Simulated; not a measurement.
# CeTiGe3: parallel and opposed starts, part 2 of 3

Aim: find out whether CeTiGe3 carries moments, and which collinear order costs least.

Plane-wave spin-polarised DFT; first run at PBE with U = 6 eV on Ce f; each input names its own settings.

So far, largest site moment (μB): step 2 (order 1, typed as ferro ++) 0.988.

In doubt: a part-filled 4f shell, where there is one, can sit in one of many states, so energies may not be the lowest and differences between runs may mislead.

**3. Run 2 (antiferro +−)**

Level of this step: PBE with U = 6 eV on Ce f; plane-wave spin-polarised DFT, collinear, default PAW files, self-consistent single point.

Now an order with opposed moments, at the same cutoff and smearing.

To compare like with like, the orbital state of the lowest run so far is carried over.

Contents of input.yaml:

```yaml
crystal:
  lattice:
    - [6.2496957815, 0.0, 0.0]
    - [-3.1248478908, 5.4123953127, 0.0]
    - [0.0, 0.0, 5.8854743101]
  atoms:
    - { symbol: Ce, position: [0.33333333, 0.66666667, 0.25], spin: 1.0 }
    - { symbol: Ce, position: [0.66666667, 0.33333333, 0.75], spin: -1.0 }
    - { symbol: Ti, position: [0.0, 0.0, 0.5] }
    - { symbol: Ti, position: [0.0, 0.0, 0.0] }
    - { symbol: Ge, position: [0.19789476, 0.39578952, 0.75] }
    - { symbol: Ge, position: [0.80210524, 0.60421048, 0.25] }
    - { symbol: Ge, position: [0.60421048, 0.80210524, 0.75] }
    - { symbol: Ge, position: [0.39578952, 0.19789476, 0.25] }
    - { symbol: Ge, position: [0.19789476, 0.80210524, 0.75] }
    - { symbol: Ge, position: [0.80210524, 0.19789476, 0.25] }
magnetization:
  spin_polarized: true
kpoints:
  mp_grid: { grid: [6, 6, 6] }
hamiltonian:
  xc: pbe
  hubbard:
    occupation_matrices:
      a0_more:
        matrix:
          - [0.5584, 0.0, 0.0, 0.0, 0.0, 0.4879, 0.0]
          - [0.0, 0.009, 0.0, 0.0002, 0.0, 0.0, 0.0]
          - [0.0, 0.0, 0.009, 0.0, -0.0002, 0.0, 0.0]
          - [0.0, 0.0002, 0.0, 0.0056, 0.0, 0.0, 0.0]
          - [0.0, 0.0, -0.0002, 0.0, 0.0056, 0.0, 0.0]
          - [0.4879, 0.0, 0.0, 0.0, 0.0, 0.4406, 0.0]
          - [0.0, 0.0, 0.0, 0.0, 0.0, 0.0, 0.0064]
      a0_less:
        matrix:
          - [0.0046, 0.0, 0.0, 0.0, 0.0, -0.0006, 0.0]
          - [0.0, 0.0083, 0.0, 0.0001, 0.0, 0.0, 0.0]
          - [0.0, 0.0, 0.0083, 0.0, -0.0001, 0.0, 0.0]
          - [0.0, 0.0001, 0.0, 0.0049, 0.0, 0.0, 0.0]
          - [0.0, 0.0, -0.0001, 0.0, 0.0049, 0.0, 0.0]
          - [-0.0006, 0.0, 0.0, 0.0, 0.0, 0.0078, 0.0]
          - [0.0, 0.0, 0.0, 0.0, 0.0, 0.0, 0.0059]
      a1_more:
        matrix:
          - [0.5584, 0.0, 0.0, 0.0, 0.0, 0.4879, 0.0]
          - [0.0, 0.009, 0.0, 0.0002, 0.0, 0.0, 0.0]
          - [0.0, 0.0, 0.009, 0.0, -0.0002, 0.0, 0.0]
          - [0.0, 0.0002, 0.0, 0.0056, 0.0, 0.0, 0.0]
          - [0.0, 0.0, -0.0002, 0.0, 0.0056, 0.0, 0.0]
          - [0.4879, 0.0, 0.0, 0.0, 0.0, 0.4406, 0.0]
          - [0.0, 0.0, 0.0, 0.0, 0.0, 0.0, 0.0064]
      a1_less:
        matrix:
          - [0.0046, 0.0, 0.0, 0.0, 0.0, -0.0006, 0.0]
          - [0.0, 0.0083, 0.0, 0.0001, 0.0, 0.0, 0.0]
          - [0.0, 0.0, 0.0083, 0.0, -0.0001, 0.0, 0.0]
          - [0.0, 0.0001, 0.0, 0.0049, 0.0, 0.0, 0.0]
          - [0.0, 0.0, -0.0001, 0.0, 0.0049, 0.0, 0.0]
          - [-0.0006, 0.0, 0.0, 0.0, 0.0, 0.0078, 0.0]
          - [0.0, 0.0, 0.0, 0.0, 0.0, 0.0, 0.0059]
    sites:
      - { site: 0, l: f, u_eff: 6.0, starting_ns: [{ spin: up, occupation_matrix: a0_more }, { spin: down, occupation_matrix: a0_less }] }
      - { site: 1, l: f, u_eff: 6.0, starting_ns: [{ spin: up, occupation_matrix: a1_less }, { spin: down, occupation_matrix: a1_more }] }
scf:
  occupations: { method: fermi_dirac, width: 0.15 }
  lower_state_search: "off"
checkpoint:
  write: ground.run
  compress: false
  write_wavefunctions: false
  write_every: 100000
```

Run with:

```console
> dft run input.yaml --threads 8 --pin off --max-ram 15360MiB --backend cpu --events-out ev --progress --plain --runs-dir out
```

Numbers of over 12 decimals in the logs are rounded to 6 here.

What it wrote:

```text
Warning: crystal.symmetry: narrowed to the stabiliser of the occupation matrices — unitary ops 12 → 6, anti-unitary 12 → 6; lowered by the specified shells (site 0, l: f), (site 1, l: f); largest admitted image defect 1.4e-11, smallest excluded 9.8e-1 — at a splitting's scale: the group the occupation matrices' own texture admits
[...]
band count auto-derived: 85, from the close of a first SCF at 81 (N_el = 132.0; filled up to band 66; 81 by the electrons, moments and atoms)
[...]
Crystal: 10 atoms, lattice volume = 199.081 Å³
Basis set: ecut = 420 eV, 3895 PW (Γ)
Bands: 81, of which v1, the nominal top of the filled ones, is band 66 counted from 1 (65 counted from 0)
Symmetry: 6 space group operations
k-points: 34 of 216 (time reversal used)
[...]
Starting moments: Σ|m| = 2 μB on 2 of 10 sites
[...]
SCF iter   1: F=—  HF=-43928.054099 eV  |F-HF|=—  |Δ(HF+E_count)|=         —  Δρ=6.25e-2 (↑6.25e-2 ↓6.25e-2)  dr2=2.45e1  dr2_m=6.00e-1  M=-0.000 μB ∫|m|=0.805 μB  β_m=0.30  ethr=3.10e-3  ⟨swp⟩=7.3  Hψ=24455  notcnv=0
[...]
SCF iter   4: F=—  HF=-43925.484428 eV  |F-HF|=—  |Δ(HF+E_count)|=   1.24e-1  Δρ=6.91e-3 (↑6.91e-3 ↓6.91e-3)  dr2=4.08e-1  dr2_m=6.75e-4  M=0.000 μB ∫|m|=2.163 μB  β_m=0.30  ethr=8.95e-4  ⟨swp⟩=8.2  Hψ=13892  notcnv=0  defer=20
[...]
spin-set hold released at iteration 4 (site moments contracting): the magnetisation degrees of freedom join the quasi-Newton model from the next iteration; the mixer history was flushed
SCF iter   5: F=—  HF=-43925.530546 eV  |F-HF|=—  |Δ(HF+E_count)|=   4.61e-2  Δρ=5.02e-3 (↑5.02e-3 ↓5.02e-3)  dr2=1.82e-1  dr2_m=4.92e-4  M=0.000 μB ∫|m|=2.163 μB  β_m=0.65  ethr=3.09e-4  ⟨swp⟩=5.1  Hψ=7737  notcnv=0  defer=29
[...]
SCF iter  14: F=-43925.577605 eV  HF=-43925.577605 eV  |F-HF|=2.68e-8  |Δ(HF+E_count)|=   2.80e-7  Δρ=2.07e-6 (↑2.05e-6 ↓2.07e-6)  dr2=2.09e-8  dr2_m=3.40e-9  M=0.000 μB ∫|m|=2.166 μB  ethr=1.87e-11  ⟨swp⟩=5.6  Hψ=18359  notcnv=0
SCF 1, on 81 bands, converged in 14 iterations: F = -43925.577605 eV; the run's SCF on all bands comes behind
[...]
The result of the SCF on 81 bands, without forces or a stress, told ahead of the SCF on all bands, whose result is the run's:
SCF converged after 14 iterations
Magnetization: 0.0000 μB (66.0000 up, 66.0000 down)
Absolute magnetization: 2.1321 μB (∫|ρ↑−ρ↓|, with the PAW one-centre terms)
[...]
Per-site moments (μB) at R_I (Å): [(0.989098, 1.296520), (-0.989098, 1.296520), (7.277995569051292e-8, 1.072009), (7.277995554316299e-8, 1.072009), (0.000962052, 1.047482), (-0.000962056, 1.047482), (0.000962052, 1.047482), (-0.000962056, 1.047482), (0.000962052, 1.047482), (-0.000962056, 1.047482)]
Free energy (F): -43925.577605 eV
[...]
Internal energy: -43925.343074 eV  (E = F + TS)
E sigma→0 (E₀):  -43925.460340 eV
Entropy (-TS):   -0.234531 eV (-23.453 meV/atom)
Fermi energy:    13.049651 eV
[...]
--- Specified on-site occupations, and those of the state reported ---
  electrons in the specified blocks: 2.1586 specified, 2.1583 found
  site 1 (l=f) ↓: largest change of an orbital's occupation 0.0001; electrons 1.0346 specified, 1.0346 found; spectral distance 0.0001
  site 0 (l=f) ↑: largest change of an orbital's occupation 0.0001; electrons 1.0346 specified, 1.0346 found; spectral distance 0.0001
[...]
--- Band table (eV; the first three rows and the last of 68) ---
  k-point 0 ↑: bands = [... 62 lower, 11.7176, 11.7176, 12.5035, 13.1762, 13.3495, 13.3495, 14.5003, 14.5003, ... 11 higher]
  k-point 1 ↑: bands = [... 62 lower, 11.8954, 11.9011, 12.0202, 12.9254, 13.4677, 13.4815, 14.3825, 14.3914, ... 11 higher]
  k-point 2 ↑: bands = [... 62 lower, 12.2033, 12.4946, 12.5021, 13.2476, 13.7951, 13.8148, 14.2815, 14.2817, ... 11 higher]
  k-point 33 ↓: bands = [... 62 lower, 11.7945, 11.8400, 12.0649, 12.9870, 12.9905, 13.8734, 13.8943, 14.7177, ... 11 higher]
Bands: 85, of which v1, the nominal top of the filled ones, is band 66 counted from 1 (65 counted from 0)
[...]
Starting moments: Σ|m| = 2 μB on 2 of 10 sites; this step starts from the density that it was given
iter 1 solved again at ethr=1.15e-8 eV; its pass at ethr=3.10e-3 eV (dr2=1.52e-5 eV) is discarded
[...]
SCF iter   2: F=-43925.577605 eV  HF=-43925.577605 eV  |F-HF|=3.27e-8  |Δ(HF+E_count)|=   2.05e-8  Δρ=1.83e-6 (↑1.81e-6 ↓1.83e-6)  dr2=9.96e-9  dr2_m=3.13e-9  M=0.000 μB ∫|m|=2.166 μB  ethr=1.60e-11  ⟨swp⟩=9.8  Hψ=23177  notcnv=0
SCF 2 converged in 2 iterations: F = -43925.577605 eV  dr2 = 9.96e-9
SCF converged after 16 iterations (14 of them on 81 bands)
Magnetization: 0.0000 μB (66.0000 up, 66.0000 down)
Absolute magnetization: 2.1321 μB (∫|ρ↑−ρ↓|, with the PAW one-centre terms)
[...]
Per-site moments (μB) at R_I (Å): [(0.989099, 1.296520), (-0.989099, 1.296520), (6.429369518607805e-8, 1.072009), (6.429369523205068e-8, 1.072009), (0.000962012, 1.047482), (-0.000962018, 1.047482), (0.000962012, 1.047482), (-0.000962018, 1.047482), (0.000962012, 1.047482), (-0.000962018, 1.047482)]
Free energy (F): -43925.577605 eV
[...]
Internal energy: -43925.343074 eV  (E = F + TS)
E sigma→0 (E₀):  -43925.460340 eV
Entropy (-TS):   -0.234531 eV (-23.453 meV/atom)
Fermi energy:    13.049659 eV
[...]
--- Specified on-site occupations, and those of the state reported ---
  electrons in the specified blocks: 2.1586 specified, 2.1583 found
[...]
--- Band table (eV; the first three rows and the last of 68) ---
  k-point 0 ↑: bands = [... 62 lower, 11.7176, 11.7176, 12.5035, 13.1762, 13.3496, 13.3496, 14.5004, 14.5004, ... 15 higher]
  k-point 1 ↑: bands = [... 62 lower, 11.8954, 11.9011, 12.0202, 12.9254, 13.4678, 13.4815, 14.3825, 14.3914, ... 15 higher]
  k-point 2 ↑: bands = [... 62 lower, 12.2033, 12.4946, 12.5021, 13.2476, 13.7951, 13.8148, 14.2815, 14.2817, ... 15 higher]
  k-point 33 ↓: bands = [... 62 lower, 11.7945, 11.8400, 12.0649, 12.9870, 12.9905, 13.8734, 13.8943, 14.7177, ... 15 higher]
Occupation matrices written to <dir>
```

Elapsed: 54 s, on 8 threads of Arm Neoverse V1, shared host; peak memory 1.7 GiB.

Site moment by atom:

| atom | site moment (μB) |
| --- | --- |
| Ce1 | 0.989 |
| Ce2 | -0.989 |
| Ti3 | 0.000 |
| Ti4 | 0.000 |
| Ge5 | 0.001 |
| Ge6 | -0.001 |
| Ge7 | 0.001 |
| Ge8 | -0.001 |
| Ge9 | 0.001 |
| Ge10 | -0.001 |

The run ends antiferromagnetic, with moments up to 0.989 μB.

**4. Start 3: antiferro q=(0,1/2,0) +−−+**

Wavevectors q are in fractions of the reciprocal vectors of the first cell as typed.

The shells start from the occupation matrices of the lowest run so far, in the hope that the orders share one orbital state.

This order needs a doubled cell of 20 atoms.

Changes to input.yaml since step 3:

```diff
@@ -3,15 +3,25 @@
     - [6.2496957815, 0.0, 0.0]
-    - [-3.1248478908, 5.4123953127, 0.0]
+    - [-6.2496957816, 10.8247906254, 0.0]
     - [0.0, 0.0, 5.8854743101]
   atoms:
-    - { symbol: Ce, position: [0.33333333, 0.66666667, 0.25], spin: 1.0 }
-    - { symbol: Ce, position: [0.66666667, 0.33333333, 0.75], spin: -1.0 }
+    - { symbol: Ce, position: [0.33333333, 0.333333335, 0.25], spin: 1.0 }
+    - { symbol: Ce, position: [0.33333333, 0.833333335, 0.25], spin: -1.0 }
+    - { symbol: Ce, position: [0.66666667, 0.166666665, 0.75], spin: -1.0 }
+    - { symbol: Ce, position: [0.66666667, 0.666666665, 0.75], spin: 1.0 }
     - { symbol: Ti, position: [0.0, 0.0, 0.5] }
+    - { symbol: Ti, position: [0.0, 0.5, 0.5] }
     - { symbol: Ti, position: [0.0, 0.0, 0.0] }
-    - { symbol: Ge, position: [0.19789476, 0.39578952, 0.75] }
-    - { symbol: Ge, position: [0.80210524, 0.60421048, 0.25] }
-    - { symbol: Ge, position: [0.60421048, 0.80210524, 0.75] }
-    - { symbol: Ge, position: [0.39578952, 0.19789476, 0.25] }
-    - { symbol: Ge, position: [0.19789476, 0.80210524, 0.75] }
-    - { symbol: Ge, position: [0.80210524, 0.19789476, 0.25] }
+    - { symbol: Ti, position: [0.0, 0.5, 0.0] }
+    - { symbol: Ge, position: [0.19789476, 0.19789476, 0.75] }
+    - { symbol: Ge, position: [0.19789476, 0.69789476, 0.75] }
+    - { symbol: Ge, position: [0.80210524, 0.30210524, 0.25] }
+    - { symbol: Ge, position: [0.80210524, 0.80210524, 0.25] }
+    - { symbol: Ge, position: [0.60421048, 0.40105262, 0.75] }
+    - { symbol: Ge, position: [0.60421048, 0.90105262, 0.75] }
+    - { symbol: Ge, position: [0.39578952, 0.09894738, 0.25] }
+    - { symbol: Ge, position: [0.39578952, 0.59894738, 0.25] }
+    - { symbol: Ge, position: [0.19789476, 0.40105262, 0.75] }
+    - { symbol: Ge, position: [0.19789476, 0.90105262, 0.75] }
+    - { symbol: Ge, position: [0.80210524, 0.09894738, 0.25] }
+    - { symbol: Ge, position: [0.80210524, 0.59894738, 0.25] }
 magnetization:
@@ -19,3 +29,3 @@
 kpoints:
-  mp_grid: { grid: [6, 6, 6] }
+  mp_grid: { grid: [6, 3, 6] }
 hamiltonian:
@@ -62,3 +72,5 @@
       - { site: 0, l: f, u_eff: 6.0, starting_ns: [{ spin: up, occupation_matrix: a0_more }, { spin: down, occupation_matrix: a0_less }] }
-      - { site: 1, l: f, u_eff: 6.0, starting_ns: [{ spin: up, occupation_matrix: a1_less }, { spin: down, occupation_matrix: a1_more }] }
+      - { site: 1, l: f, u_eff: 6.0, starting_ns: [{ spin: up, occupation_matrix: a0_less }, { spin: down, occupation_matrix: a0_more }] }
+      - { site: 2, l: f, u_eff: 6.0, starting_ns: [{ spin: up, occupation_matrix: a1_less }, { spin: down, occupation_matrix: a1_more }] }
+      - { site: 3, l: f, u_eff: 6.0, starting_ns: [{ spin: up, occupation_matrix: a1_more }, { spin: down, occupation_matrix: a1_less }] }
 scf:
```

What it wrote:

```text
[...]
Crystal: 20 atoms, lattice volume = 398.162 Å³
Basis set: ecut = 420 eV, 7775 PW (Γ)
Bands: 161, of which v1, the nominal top of the filled ones, is band 132 counted from 1 (131 counted from 0)
Symmetry: 4 space group operations
k-points: 40 of 108
[...]
Starting moments: Σ|m| = 4 μB on 4 of 20 sites
[...]
k-point 1 ↑: bands = [... 128 lower, 12.0880, 12.1242, 12.1260, 12.9256, 13.3469, 13.4746, 13.4747, 14.1726, ... 32 higher]
  k-point 2 ↑: bands = [... 128 lower, 12.4981, 12.4984, 12.6153, 13.1170, 13.2480, 13.4902, 13.8036, 13.8052, ... 32 higher]
  k-point 39 ↓: bands = [... 128 lower, 12.1672, 12.1672, 12.7988, 12.7988, 12.8129, 12.8129, 13.5646, 13.5646, ... 32 higher]
Occupation matrices written to <dir>
[key lines of the parts left out:]
SCF converged after 17 iterations (15 of them on 161 bands)
Magnetization: 0.0000 μB (132.0000 up, 132.0000 down)
Free energy (F): -87851.155990 eV
Fermi energy:    13.049709 eV
```

Elapsed: 1.7 min, on 8 threads; peak memory 6 GiB; 14 min of CPU time.

Site moment by atom:

| atom | site moment (μB) |
| --- | --- |
| Ce1 | 0.991 |
| Ce2 | -0.991 |
| Ce3 | -0.991 |
| Ce4 | 0.991 |
| Ti5 | -0.003 |
| Ti6 | 0.003 |
| Ti7 | -0.003 |
| Ti8 | 0.003 |
| Ge9 | 0.000 |
| Ge10 | 0.000 |
| Ge11 | 0.000 |
| Ge12 | 0.000 |
| Ge13 | -0.001 |
| Ge14 | 0.001 |
| Ge15 | 0.001 |
| Ge16 | -0.001 |
| Ge17 | -0.001 |
| Ge18 | 0.001 |
| Ge19 | 0.001 |
| Ge20 | -0.001 |

The run ends antiferromagnetic, with moments up to 0.991 μB.

**5. Order 4, typed as antiferro q=(0,1/2,1/2) +−+−**

The density is converged from the given moments; the state reached depends on that start.

The shells start from the occupation matrices of the lowest run so far, in the hope that the orders share one orbital state.

The cell is doubled to 20 atoms to hold this order.

This run holds the same structure in another cell (c 5.885 → 8.585 Å, α 90.0 → 43.3°, β 90.0 → 111.3°).

Contents of input.yaml:

```yaml
crystal:
  lattice:
    - [6.2496957815, 0.0, 0.0]
    - [-6.2496957816, 10.8247906254, 0.0]
    - [-3.1248478908, 5.4123953127, 5.8854743101]
  atoms:
    - { symbol: Ce, position: [0.33333333, 0.208333335, 0.25], spin: 1.0 }
    - { symbol: Ce, position: [0.33333333, 0.708333335, 0.25], spin: -1.0 }
    - { symbol: Ce, position: [0.66666667, 0.791666665, 0.75], spin: 1.0 }
    - { symbol: Ce, position: [0.66666667, 0.291666665, 0.75], spin: -1.0 }
    - { symbol: Ti, position: [0.0, 0.75, 0.5] }
    - { symbol: Ti, position: [0.0, 0.25, 0.5] }
    - { symbol: Ti, position: [0.0, 0.0, 0.0] }
    - { symbol: Ti, position: [0.0, 0.5, 0.0] }
    - { symbol: Ge, position: [0.19789476, 0.82289476, 0.75] }
    - { symbol: Ge, position: [0.19789476, 0.32289476, 0.75] }
    - { symbol: Ge, position: [0.80210524, 0.17710524, 0.25] }
    - { symbol: Ge, position: [0.80210524, 0.67710524, 0.25] }
    - { symbol: Ge, position: [0.60421048, 0.02605262, 0.75] }
    - { symbol: Ge, position: [0.60421048, 0.52605262, 0.75] }
    - { symbol: Ge, position: [0.39578952, 0.97394738, 0.25] }
    - { symbol: Ge, position: [0.39578952, 0.47394738, 0.25] }
    - { symbol: Ge, position: [0.19789476, 0.02605262, 0.75] }
    - { symbol: Ge, position: [0.19789476, 0.52605262, 0.75] }
    - { symbol: Ge, position: [0.80210524, 0.97394738, 0.25] }
    - { symbol: Ge, position: [0.80210524, 0.47394738, 0.25] }
magnetization:
  spin_polarized: true
kpoints:
  mp_grid: { grid: [6, 3, 6] }
hamiltonian:
  xc: pbe
  hubbard:
    occupation_matrices:
      a0_more:
        matrix:
          - [0.5582, 0.0002, 0.0, -0.0001, 0.0, 0.4879, 0.0]
          - [0.0002, 0.009, 0.0, 0.0003, 0.0, 0.0002, 0.0]
          - [0.0, 0.0, 0.009, 0.0, -0.0002, 0.0, 0.0]
          - [-0.0001, 0.0003, 0.0, 0.0056, 0.0, 0.0, 0.0]
          - [0.0, 0.0, -0.0002, 0.0, 0.0056, 0.0, 0.0]
          - [0.4879, 0.0002, 0.0, 0.0, 0.0, 0.4408, 0.0]
          - [0.0, 0.0, 0.0, 0.0, 0.0, 0.0, 0.0065]
      a0_less:
        matrix:
          - [0.0045, 0.0, 0.0, 0.0, 0.0, -0.0007, 0.0]
          - [0.0, 0.0083, 0.0, 0.0001, 0.0, 0.0, 0.0]
          - [0.0, 0.0, 0.0083, 0.0, -0.0001, 0.0, 0.0]
          - [0.0, 0.0001, 0.0, 0.0049, 0.0, 0.0, 0.0]
          - [0.0, 0.0, -0.0001, 0.0, 0.0049, 0.0, 0.0]
          - [-0.0007, 0.0, 0.0, 0.0, 0.0, 0.0078, 0.0]
          - [0.0, 0.0, 0.0, 0.0, 0.0, 0.0, 0.0059]
      a1_more:
        matrix:
          - [0.5582, 0.0002, 0.0, -0.0001, 0.0, 0.4879, 0.0]
          - [0.0002, 0.009, 0.0, 0.0003, 0.0, 0.0002, 0.0]
          - [0.0, 0.0, 0.009, 0.0, -0.0002, 0.0, 0.0]
          - [-0.0001, 0.0003, 0.0, 0.0056, 0.0, 0.0, 0.0]
          - [0.0, 0.0, -0.0002, 0.0, 0.0056, 0.0, 0.0]
          - [0.4879, 0.0002, 0.0, 0.0, 0.0, 0.4408, 0.0]
          - [0.0, 0.0, 0.0, 0.0, 0.0, 0.0, 0.0065]
      a1_less:
        matrix:
          - [0.0045, 0.0, 0.0, 0.0, 0.0, -0.0007, 0.0]
          - [0.0, 0.0083, 0.0, 0.0001, 0.0, 0.0, 0.0]
          - [0.0, 0.0, 0.0083, 0.0, -0.0001, 0.0, 0.0]
          - [0.0, 0.0001, 0.0, 0.0049, 0.0, 0.0, 0.0]
          - [0.0, 0.0, -0.0001, 0.0, 0.0049, 0.0, 0.0]
          - [-0.0007, 0.0, 0.0, 0.0, 0.0, 0.0078, 0.0]
          - [0.0, 0.0, 0.0, 0.0, 0.0, 0.0, 0.0059]
    sites:
      - { site: 0, l: f, u_eff: 6.0, starting_ns: [{ spin: up, occupation_matrix: a0_more }, { spin: down, occupation_matrix: a0_less }] }
      - { site: 1, l: f, u_eff: 6.0, starting_ns: [{ spin: up, occupation_matrix: a0_less }, { spin: down, occupation_matrix: a0_more }] }
      - { site: 2, l: f, u_eff: 6.0, starting_ns: [{ spin: up, occupation_matrix: a1_more }, { spin: down, occupation_matrix: a1_less }] }
      - { site: 3, l: f, u_eff: 6.0, starting_ns: [{ spin: up, occupation_matrix: a1_less }, { spin: down, occupation_matrix: a1_more }] }
scf:
  occupations: { method: fermi_dirac, width: 0.15 }
  lower_state_search: "off"
checkpoint:
  write: ground.run
  compress: false
  write_wavefunctions: false
  write_every: 100000
```

What it wrote:

```text
[...]
Crystal: 20 atoms, lattice volume = 398.162 Å³
Basis set: ecut = 420 eV, 7791 PW (Γ)
Bands: 161, of which v1, the nominal top of the filled ones, is band 132 counted from 1 (131 counted from 0)
Symmetry: 2 space group operations
k-points: 56 of 108
[...]
Starting moments: Σ|m| = 4 μB on 4 of 20 sites
[...]
k-point 1 ↑: bands = [... 128 lower, 12.0081, 12.0262, 12.6150, 12.9252, 13.1174, 13.4738, 13.4747, 13.4916, ... 32 higher]
  k-point 2 ↑: bands = [... 128 lower, 12.1978, 12.4983, 12.4984, 13.2477, 13.3469, 13.8051, 13.8052, 14.1711, ... 32 higher]
  k-point 55 ↓: bands = [... 128 lower, 12.0282, 12.1603, 12.3928, 12.4717, 13.1578, 13.4386, 13.7511, 13.8480, ... 32 higher]
Occupation matrices written to <dir>
[key lines of the parts left out:]
SCF converged after 18 iterations (16 of them on 161 bands)
Magnetization: 0.0000 μB (132.0000 up, 132.0000 down)
Free energy (F): -87851.157051 eV
Fermi energy:    13.049672 eV
```

Elapsed: 2.3 min, on 8 threads; peak memory 7.4 GiB.

The run ends antiferromagnetic, with moments up to 0.993 μB, 0.0554 meV an atom below the first run in free energy.

(Continued in part 3 of 3.)

[Logs and program files are shortened in this print: banners, set-up blocks, solver, clock and traceback lines can be left out without a mark of their own.]

[Logs are printed without paths, hosts, clocks, repeated set-up lines and the standing remarks that a program may print on its own settings, such as how far it seeks lower states.]

[Hosts, paths, dates, database ids (printed as entryN), source tags and the programs' standing remarks are cut or masked in the printed files.]

[Where a cell is said to come from a database of computed structures, the database is the Materials Project.]
